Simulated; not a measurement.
**ZnSe (F-43m): Na_Zn-H, q = 0**

One charge state (0) of a complex in ZnSe (F-43m), run in a cell of 64 host atoms with 1 Na put on a site of the host and 1 H added.

Main program and level: unnamed code; plane-wave PAW DFT, LDA; relaxation and single points of a defect supercell.

## Step 1: The structure

The cell holds 65 atoms: 31 Zn, 32 Se, 1 Na and 1 H. Cell: a = 11.133 Å, b = 11.133 Å, c = 11.133 Å, α = 90.0°, β = 90.0°, γ = 90.0°. It derives from ZnSe (space group F-43m). Nearest the centre at fractional (0.500, 0.500, 0.500): Na57 at 0.00 Å, Se8 at 2.41 Å, Se46 at 2.41 Å, Se31 at 2.41 Å, Se53 at 2.41 Å, H65 at 3.87 Å, Zn19 at 3.94 Å, Zn27 at 3.94 Å.

As a file:

```xyz
65
Lattice="11.1328 0.0000 0.0000 0.0000 0.0000 -11.1328 0.0000 11.1328 0.0000" Properties=species:S:1:pos:R:3 pbc="T T T"
Zn    0.0000    0.0000    0.0000
Zn    0.0000    2.7832   -2.7832
Zn    2.7832    2.7832    0.0000
Zn    2.7832    0.0000   -2.7832
Se    1.3916    4.1748   -1.3916
Se    1.3916    1.3916   -4.1748
Se    4.1748    1.3916   -1.3916
Se    4.1748    4.1748   -4.1748
Zn    0.0000    5.5664    0.0000
Zn    0.0000    8.3496   -2.7832
Zn    2.7832    8.3496    0.0000
Zn    2.7832    5.5664   -2.7832
Se    1.3916    9.7412   -1.3916
Se    1.3916    6.9580   -4.1748
Se    4.1748    6.9580   -1.3916
Se    4.1748    9.7412   -4.1748
Zn    0.0000    0.0000   -5.5664
Zn    0.0000    2.7832   -8.3496
Zn    2.7832    2.7832   -5.5664
Zn    2.7832    0.0000   -8.3496
Se    1.3916    4.1748   -6.9580
Se    1.3916    1.3916   -9.7412
Se    4.1748    1.3916   -6.9580
Se    4.1748    4.1748   -9.7412
Zn    0.0000    5.5664   -5.5664
Zn    0.0000    8.3496   -8.3496
Zn    2.7832    8.3496   -5.5664
Zn    2.7832    5.5664   -8.3496
Se    1.3916    9.7412   -6.9580
Se    1.3916    6.9580   -9.7412
Se    4.1748    6.9580   -6.9580
Se    4.1748    9.7412   -9.7412
Zn    5.5664    0.0000    0.0000
Zn    5.5664    2.7832   -2.7832
Zn    8.3496    2.7832    0.0000
Zn    8.3496    0.0000   -2.7832
Se    6.9580    4.1748   -1.3916
Se    6.9580    1.3916   -4.1748
Se    9.7412    1.3916   -1.3916
Se    9.7412    4.1748   -4.1748
Zn    5.5664    5.5664    0.0000
Zn    5.5664    8.3496   -2.7832
Zn    8.3496    8.3496    0.0000
Zn    8.3496    5.5664   -2.7832
Se    6.9580    9.7412   -1.3916
Se    6.9580    6.9580   -4.1748
Se    9.7412    6.9580   -1.3916
Se    9.7412    9.7412   -4.1748
Zn    5.5664    0.0000   -5.5664
Zn    5.5664    2.7832   -8.3496
Zn    8.3496    2.7832   -5.5664
Zn    8.3496    0.0000   -8.3496
Se    6.9580    4.1748   -6.9580
Se    6.9580    1.3916   -9.7412
Se    9.7412    1.3916   -6.9580
Se    9.7412    4.1748   -9.7412
Na    5.5664    5.5664   -5.5664
Zn    5.5664    8.3496   -8.3496
Zn    8.3496    8.3496   -5.5664
Zn    8.3496    5.5664   -8.3496
Se    6.9580    9.7412   -6.9580
Se    6.9580    6.9580   -9.7412
Se    9.7412    6.9580   -6.9580
Se    9.7412    9.7412   -9.7412
H     3.3305    3.3305   -3.3305
```

The host's dielectric constants go in as inputs: 7.35 for the electrons alone, 9.84 with the ions, computed on the host (DFPT, PBEsol, on the LDA cell), and a cell off the functional's own equilibrium shifts the ionic part.

The cell's shortest repeat is 11.1 Å.

## Step 2: Relaxing the atoms, LDA

Each atom starts 0.05 Å or so off its site in a random direction: a symmetric start keeps its symmetry, and would miss off-centre moves and Jahn–Teller distortions. Forces are taken at the zone centre alone.

Contents of q0.relax_smeared/input.yaml:

```yaml
crystal:
  lattice:
    - [5.56637731, 0.0, 0.0]
    - [0.0, 0.0, -5.56637731]
    - [0.0, 5.56637731, 0.0]
  atoms:
    - { symbol: Zn, position: [0.0, 0.0, 0.0] }
    - { symbol: Zn, position: [0.0, 0.5, 0.5] }
    - { symbol: Zn, position: [0.5, 0.0, 0.5] }
    - { symbol: Zn, position: [0.5, 0.5, 0.0] }
    - { symbol: Se, position: [0.25, 0.25, 0.75] }
    - { symbol: Se, position: [0.25, 0.75, 0.25] }
    - { symbol: Se, position: [0.75, 0.25, 0.25] }
    - { symbol: Se, position: [0.75, 0.75, 0.75] }
  supercell: [2, 2, 2]
  defects:
    - { substitution: { at: 56, symbol: Na } }
    - { interstitial: { symbol: H, position: [0.299159, 0.299159, 0.299159] } }
basis:
  ecutwfc: 420
  xc_grid: 2
hamiltonian:
  xc: lda
kpoints:
  mp_grid: { grid: [1, 1, 1] }
scf:
  occupations: { method: fermi_dirac, width: 0.01 }
  max_iter: 60
output:
  forces: true
  charged_corrections:
    epsilon: 7.35
    static_epsilon: 9.84
    defect_position: [0.5, 0.5, 0.5]
relax:
  f_tol: 0.01
  max_steps: 80
  random_displacement: { amplitude: 0.05, seed: 6518 }
checkpoint:
  write: "../q0.relax_smeared.run"
  compress: false
  write_wavefunctions: true
  write_every: 100000
```

On the command line:

```
$ dft run input.yaml --threads 4 --pin off --max-ram 7536MiB --backend cpu --events-out ev --progress --plain --runs-dir out
```

Numbers of over 12 decimals in the logs are rounded to 6 here.

The program printed:

```text
[... repeated set-up lines and file paths are left out, and long positions are rounded to six places ...]
Engine: dft, aarch64-unknown-linux-gnu
Pseudopotentials: kind: paw
Pseudopotential: Zn, paw, valence charge 12, recommended cutoff 420 eV (normal), Zn.paw
Pseudopotential: Se, paw, valence charge 16, recommended cutoff 420 eV (normal), Se.paw
Pseudopotential: Na, paw, valence charge 9, recommended cutoff 420 eV (normal), Na.paw
Pseudopotential: H, paw, valence charge 1, recommended cutoff 420 eV (normal), H.paw
Functional definition: SPW92
  exchange = slater_x
  correlation = pw_c
Crystal: 65 atoms, lattice volume = 1379.774 Å³
Basis set: ecut = 420 eV, 27081 PW (Γ), exchange–correlation on 150×150×150 points (8 copies of the dense FFT grid, shifted against one another)
Bands: 537, of which v1, the nominal top of the filled ones, is band 447 counted from 1 (446 counted from 0)
Symmetry: 1 space group operations
k-points: 1
Non-local potential: Zn, projectors of the file, l = 0: 2, l = 1: 2, l = 2: 3, l = 3: 1
Non-local potential: Se, projectors of the file, l = 0: 2, l = 1: 2, l = 2: 3, l = 3: 1
Non-local potential: Na, projectors of the file, l = 0: 3, l = 1: 2, l = 2: 1
Non-local potential: H, projectors of the file, l = 0: 2, l = 1: 1
PAW form: soft (Blöchl's): semilocal exchange-correlation on the pseudo side does not see the compensation charge
PAW frozen core: Zn, regenerated for the run's functional, and the local potential with it (the file was generated under x = pbe(κ = 0.804, μ = 0.219515), c = pbe(β = 0.066725))
PAW frozen core: Se, regenerated for the run's functional, and the local potential with it (the file was generated under x = pbe(κ = 0.804, μ = 0.219515), c = pbe(β = 0.066725))
PAW frozen core: Na, regenerated for the run's functional, and the local potential with it (the file was generated under x = pbe(κ = 0.804, μ = 0.219515), c = pbe(β = 0.066725))
PAW one-centre angular grid: Zn, 590 points (default); XC on 64 Gauss nodes
PAW one-centre angular grid: Se, 590 points (default); XC on 64 Gauss nodes
PAW one-centre angular grid: Na, 110 points (default); XC on 64 Gauss nodes
PAW one-centre angular grid: H, 110 points (default); XC on 64 Gauss nodes
Initial density: superposition of atomic densities (neutral atoms: chi_scale 0, normalization atom), corrected by the library's trained network
Initial wavefunctions: pseudopotential atomic-orbital guess
Functional: x = slater, c = lda
SCF iter   1: F=—  HF=-274417.713794 eV  |F-HF|=—  |Δ(HF+E_count)|=         —  Δρ=5.04e-3  dr2=1.93e-1  ethr=1.77e-3  ⟨swp⟩=5.0  Hψ=1770  notcnv=0  defer=54
preconditioner: auto → Resta (q_TF=auto, 2.538 Å⁻¹)  ε∞=5.4  [insulator: Δε(μ)=1.172 eV  Ē_g=11.362 eV  σ=0.010 eV  W_gap=1.00  n_scr=388 (ndim 8)  ℏωp=23.9 eV  f_vac=0.101  D(μ)=0.00/eV (n_scr^D=0)  ε∞_Penn≈5.4]
SCF iter   2: F=—  HF=-274417.670844 eV  |F-HF|=—  |Δ(HF+E_count)|=   4.29e-2  Δρ=2.21e-3  dr2=5.30e-2  ethr=2.16e-5  ⟨swp⟩=2.0  Hψ=1074  notcnv=0  defer=81
SCF iter   3: F=—  HF=-274417.659569 eV  |F-HF|=—  |Δ(HF+E_count)|=   1.13e-2  Δρ=1.42e-3  dr2=1.55e-2  ethr=5.93e-6  ⟨swp⟩=3.0  Hψ=920  notcnv=0  defer=81
SCF iter   4: F=—  HF=-274417.653761 eV  |F-HF|=—  |Δ(HF+E_count)|=   5.81e-3  Δρ=2.67e-4  dr2=1.38e-3  ethr=1.73e-6  ⟨swp⟩=2.0  Hψ=748  notcnv=0  defer=81
SCF iter   5: F=—  HF=-274417.652495 eV  |F-HF|=—  |Δ(HF+E_count)|=   1.27e-3  Δρ=9.25e-5  dr2=1.62e-4  ethr=1.54e-7  ⟨swp⟩=2.0  Hψ=741  notcnv=0  defer=81
SCF iter   6: F=—  HF=-274417.652489 eV  |F-HF|=—  |Δ(HF+E_count)|=   6.49e-6  Δρ=2.98e-5  dr2=1.70e-5  ethr=1.81e-8  ⟨swp⟩=2.0  Hψ=983  notcnv=0  defer=81
SCF iter   7: F=—  HF=-274417.652489 eV  |F-HF|=—  |Δ(HF+E_count)|=   3.67e-7  Δρ=2.49e-5  dr2=6.46e-6  ethr=1.90e-9  ⟨swp⟩=2.0  Hψ=903  notcnv=0  defer=81
SCF iter   8: F=-274417.652486 eV  HF=-274417.652487 eV  |F-HF|=6.78e-7  |Δ(HF+E_count)|=   2.51e-6  Δρ=7.39e-6  dr2=7.00e-7  ethr=2.80e-10  ⟨swp⟩=5.0  Hψ=2217  notcnv=0
SCF 1 converged in 8 iterations: F = -274417.652486 eV  dr2 = 7.00e-7
  greatest PAW one-centre occupation: 1.001 electrons in one spin orbital (limit 2), on the Na atom at site 56 (counted from 0), in its partial waves of l = 1
relax step   1: F+E_penalty+E_count = -274417.65248610 eV  Δ(F+E_penalty+E_count) = +0.000e0 eV  max|allowed force component| = 1.617e0 eV/Å  Δτ_max = 0.0000 Å  (8 SCF iters, dr2 threshold 2.50e-6 eV, accepted)
[... the SCF cycles and remarks between the steps are left out from here to the last step ...]
relax step   2: F+E_penalty+E_count = -274419.19235986 eV  Δ(F+E_penalty+E_count) = -1.540e0 eV  max|allowed force component| = 6.528e-1 eV/Å  Δτ_max = 0.1963 Å  (6 SCF iters, dr2 threshold 1.00e-4 eV, accepted)
relax step   3: F+E_penalty+E_count = -274419.55541020 eV  Δ(F+E_penalty+E_count) = -3.631e-1 eV  max|allowed force component| = 2.046e-1 eV/Å  Δτ_max = 0.1917 Å  (6 SCF iters, dr2 threshold 2.66e-5 eV, accepted)
relax step   4: F+E_penalty+E_count = -274419.59403847 eV  Δ(F+E_penalty+E_count) = -3.863e-2 eV  max|allowed force component| = 6.882e-2 eV/Å  Δτ_max = 0.1494 Å  (7 SCF iters, dr2 threshold 4.11e-6 eV, accepted)
relax step   5: F+E_penalty+E_count = -274419.60232899 eV  Δ(F+E_penalty+E_count) = -8.291e-3 eV  max|allowed force component| = 1.022e-1 eV/Å  Δτ_max = 0.0935 Å  (7 SCF iters, dr2 threshold 4.65e-7 eV, accepted)
relax step   6: F+E_penalty+E_count = -274419.61048516 eV  Δ(F+E_penalty+E_count) = -8.156e-3 eV  max|allowed force component| = 3.338e-2 eV/Å  Δτ_max = 0.0358 Å  (7 SCF iters, dr2 threshold 1.18e-6 eV, accepted)
relax step   7: F+E_penalty+E_count = -274419.61150237 eV  Δ(F+E_penalty+E_count) = -1.017e-3 eV  max|allowed force component| = 4.220e-3 eV/Å  Δτ_max = 0.0116 Å  (7 SCF iters, dr2 threshold 1.19e-7 eV, accepted)
iter 1 solved again at ethr=1.26e-12 eV; its pass at ethr=3.10e-3 eV (dr2=1.13e-8 eV) is discarded
SCF iter   1: F=—  HF=-274419.611502 eV  |F-HF|=—  |Δ(HF+E_count)|=         —  Δρ=7.74e-7  dr2=1.12e-8  ethr=1.26e-12  ⟨swp⟩=2.0  Hψ=1938  notcnv=0  defer=81
SCF iter   2: F=-274419.611502 eV  HF=-274419.611502 eV  |F-HF|=4.66e-10  |Δ(HF+E_count)|=  1.75e-10  Δρ=4.78e-7  dr2=5.57e-9  ethr=1.25e-12  ⟨swp⟩=3.0  Hψ=1434  notcnv=0
SCF 8 converged in 2 iterations: F = -274419.611502 eV  dr2 = 5.57e-9
relax step   8: F+E_penalty+E_count = -274419.61150238 eV  Δ(F+E_penalty+E_count) = -1.746e-9 eV  max|allowed force component| = 4.221e-3 eV/Å  Δτ_max = 0.0000 Å  (2 SCF iters, accepted)
NSCF: frozen V_eff on 1 k-points
the band table was solved once a step of the walk had ended and its energy, with any forces and stress, was formed, with the checks that follow a solve (1621 applications of the Hamiltonian). They found nothing against the state; [...]
SCF converged after 2 iterations
Free energy (F): -274419.611502 eV
Harris-Foulkes:  -274419.611502 eV  (|F-HF|=4.66e-10)
Internal energy: -274419.611502 eV  (E = F + TS)
E sigma→0 (E₀):  -274419.611502 eV
Fermi energy:    7.887815 eV
--- Per-component energies (eV) ---
  E_band       = -12251.118630
  E_kinetic    = 8090.935080
  E_local      = -138322.427650  (includes V_loc(G=0)·N_el)
  E_nonlocal   = 376.381114
  E_hartree    = 64019.946856
  E_xc         = -7590.825282
  E_vxc        = -4908.420607  (∫ρ·V_xc dr)
  E_paw        = -113142.559042  (= ΣΔE_a)
  E_vpaw       = -5527.446115  (= ΣTr[D̂ρ^β])
  E_aug_tail   = -0.031599  (compensation charges beyond the density's cutoff)
  E_ewald      = -87970.398842
  E_core_change = 119.367864  (= ΣΔE_core)
  E_smearing   = -0.000000  (= −TS)
  E_closure    = -0.000000  (closes the sum)
  Σ components = -274419.611502   (vs F -274419.611502, Δ=0.00e0)
--- Forces (eV/Å), atoms counted from 1 ---
  atom   1  Zn     0.00072260     0.00069946    -0.00090125
  atom   2  Zn    -0.00122384     0.00004866    -0.00039656
  [... 5 atoms left out ...]
  atom   8  Se    -0.00315427    -0.00271012     0.00322892
  [... 10 atoms left out ...]
  atom  19  Zn    -0.00014240    -0.00089994    -0.00331035
  [... 7 atoms left out ...]
  atom  27  Zn     0.00075853    -0.00005433    -0.00020315
  [... 3 atoms left out ...]
  atom  31  Se    -0.00216659    -0.00152503     0.00139363
  [... 10 atoms left out ...]
  atom  42  Zn    -0.00013561     0.00009193    -0.00089298
  [... 1 atom left out ...]
  atom  44  Zn    -0.00071053     0.00024188    -0.00056896
  [... 1 atom left out ...]
  atom  46  Se    -0.00158973    -0.00206710     0.00232075
  [... 6 atoms left out ...]
  atom  53  Se    -0.00123484    -0.00254952     0.00110753
  [... 3 atoms left out ...]
  atom  57  Na    -0.00169167    -0.00212549     0.00187796
  [... 7 atoms left out ...]
  atom  65  H      0.00422124     0.00278014    -0.00368065
  max |Σ_I F_I| component: 2.09e-5 eV/Å
--- Band table (eV) ---
  k-point 0: bands = ["-43.2184", "-40.8564", "-40.7997", "-40.7997", [... 529 left out ...] "14.2593", "14.2593", "14.3864", "14.3866"]
--- Relaxed structure (8 steps of the walk, 8 accepted, 0 SCFs on fresh bases) ---
  F+E_penalty+E_count = -274419.61150238 eV   max|allowed force component| = 4.221e-3 eV/Å
  atoms:
    - { symbol: Zn, position: [0.000659, 0.000887, 0.001319] }
    - { symbol: Zn, position: [-0.000538, 0.252078, 0.252536] }
    [... 5 atoms left out ...]
    - { symbol: Se, position: [0.345513, 0.345789, 0.346184] }
    [... 10 atoms left out ...]
    - { symbol: Zn, position: [0.239246, 0.514409, 0.239900] }
    [... 7 atoms left out ...]
    - { symbol: Zn, position: [0.250895, 0.505857, 0.754875] }
    [... 3 atoms left out ...]
    - { symbol: Se, position: [0.369205, 0.631109, 0.631564] }
    [... 10 atoms left out ...]
    - { symbol: Zn, position: [0.505631, 0.251140, 0.754867] }
    [... 1 atom left out ...]
    - { symbol: Zn, position: [0.754175, 0.251156, 0.506274] }
    [... 1 atom left out ...]
    - { symbol: Se, position: [0.630883, 0.369451, 0.631562] }
    [... 6 atoms left out ...]
    - { symbol: Se, position: [0.630791, 0.631039, 0.369957] }
    [... 3 atoms left out ...]
    - { symbol: Na, position: [0.485872, 0.486113, 0.486710] }
    [... 7 atoms left out ...]
    - { symbol: H, position: [0.268775, 0.269140, 0.269849] }
```

Run time: 2.5 min. Hardware: 4 threads of Arm Neoverse V2, shared host; peak memory 2.3 GiB; 8.5 min of CPU time.

Step by step:

```csv
step,energy less that of the first step (eV),largest force component (eV/Å)
1,0.0000,1.6167
2,-1.5399,0.6528
3,-1.9029,0.2046
4,-1.9416,0.0688
5,-1.9498,0.1022
6,-1.9580,0.0334
7,-1.9590,0.0042
8,-1.9590,0.0042
```

The atoms that moved most (Å, from the sites as typed, ahead of the random displacement, the mean shift of all atoms taken out):

```csv
atom,dx,dy,dz,length
H65,-0.335,-0.331,0.334,0.577
Se8,-0.325,-0.325,0.325,0.563
Na57,-0.154,-0.153,0.154,0.266
Zn19,-0.117,-0.117,-0.161,0.230
Zn12,-0.116,0.161,0.116,0.230
Zn34,0.160,-0.117,0.116,0.230
Se46,0.069,0.068,0.061,0.115
Se31,-0.061,0.069,-0.068,0.115
```

The largest force component ends at 0.0042 eV/Å, within the tolerance of 0.01 eV/Å. The energy fell by 1.96 eV, counted from the randomly displaced start.

The atoms nearest to the centre after the run:

```csv
atom,distance (Å)
Na57,0.266
Se53,2.519
Se46,2.526
Se31,2.529
Se8,2.973
Zn60,3.931
Zn59,3.934
Zn58,3.936
Zn51,3.957
Zn50,3.959
Zn44,3.961
Zn28,3.964
Zn42,3.966
Zn27,3.968
```

Neighbours of the added atoms: H65: Se8 1.48, Se5 2.61, Se6 2.62 Å.

(Continued in part 2 of 2.)

[Logs are printed without paths, hosts, clocks, repeated set-up lines and the standing remarks that a program may print on its own settings, such as how far it seeks lower states.]

[Hosts, paths, dates, database ids (printed as entryN), source tags and the programs' standing remarks are cut or masked in the printed files.]

[A defect's name tells the site on which it was built; relaxed atoms can leave that site.]

[For some hosts the program warned that the k-mesh of the response run may be too coarse for force constants and the static dielectric constant; such warnings are not shown here.]
